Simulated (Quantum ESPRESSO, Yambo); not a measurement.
Related calculations, starting from CdF2 (Fm-3m).

```
Cd F
1.0
     0.00000    2.69400    2.69400
     2.69400    0.00000    2.69400
     2.69400    2.69400    0.00000
Cd F
1 2
Direct
  0.00000 0.00000 0.00000
  0.25000 0.25000 0.25000
  0.75000 0.75000 0.75000
```

The cell and positions come from the Crystallography Open Database and are kept as given unless a step says otherwise.

G0W0 on PBE (4×4×4 mesh, Godby-Needs plasmon pole) with the screening cutoff raised and the other setting held. Program: Yambo 5.3.0.

```csv
run,1000 × cutoff^(−3/2) (eV^(−3/2)),G0W0 gap (eV)
"133 bands, screening to 442.2 eV",0.1075,5.382
"133 bands, screening to 353.7 eV",0.1503,5.376
"133 bands, screening to 285.7 eV",0.2071,5.366
"133 bands, screening to 88.4 eV",1.203,5.301
```

Question: Fit the values against 1000 × cutoff^(−3/2) by a straight line and predict the withheld run, 133 bands, screening to 142.9 eV (1000 × cutoff^(−3/2) = 0.5854). How good is the prediction?

Least squares: the means are x = 0.417 and y = 5.356 eV; Σ(x − x̄)(y − ȳ) = -0.05893 and Σ(x − x̄)² = 0.829, so the slope is -0.07109.

G0W0: 5.386 −0.0711 x eV, with an r.m.s. residual of 0.003 eV. It predicts 5.344 eV; the run gave 5.312 eV, a miss of −0.032 eV, 39 % of the range of the series. The form is too simple for this series: the cheapest rung is not yet where the law holds.

With all rows in place the slope between neighbours lies between -0.1758 and -0.01743, so the series is no line and its intercept is not to be trusted; the two rows nearest to it give 5.397 eV.

Bands and cutoff are coupled, so one setting never gives the basis limit.

Limits: not at the basis limit; d shell near the gap, gap tends to lie low; no spin-orbit coupling; coarse k mesh.

Measured cost of this study's runs, whether or not they are used above (PBE, CdF2, 3 atoms, cutoff 94 Ry), all on 8 MPI ranks of Arm Neoverse V1, shared host:

| program | run | k-mesh | bands | wall time |
| --- | --- | --- | --- | --- |
| Quantum ESPRESSO's pw.x | SCF | 6×6×6 | – | 6.1 s |
| Quantum ESPRESSO's pw.x | states at fixed density | 4×4×4 | 478 | 67 s |

Each time is that of one step. Some steps read the files of earlier runs, which need not all be listed here.

[Paths, hosts, dates, memory and timing lines, banners, echoed tables and standing remarks are left out of the program output.]

[Logs are printed without paths, hosts, clocks, repeated set-up lines and the standing remarks that a program may print on its own settings, such as how far it seeks lower states.]

[Runs of the session that timed out or met a known fault of the program may be left out.]

[Hosts, paths, dates, database ids (printed as entryN), source tags and the programs' standing remarks are cut or masked in the printed files.]

[This study's Quantum ESPRESSO runs used version 7.5.]
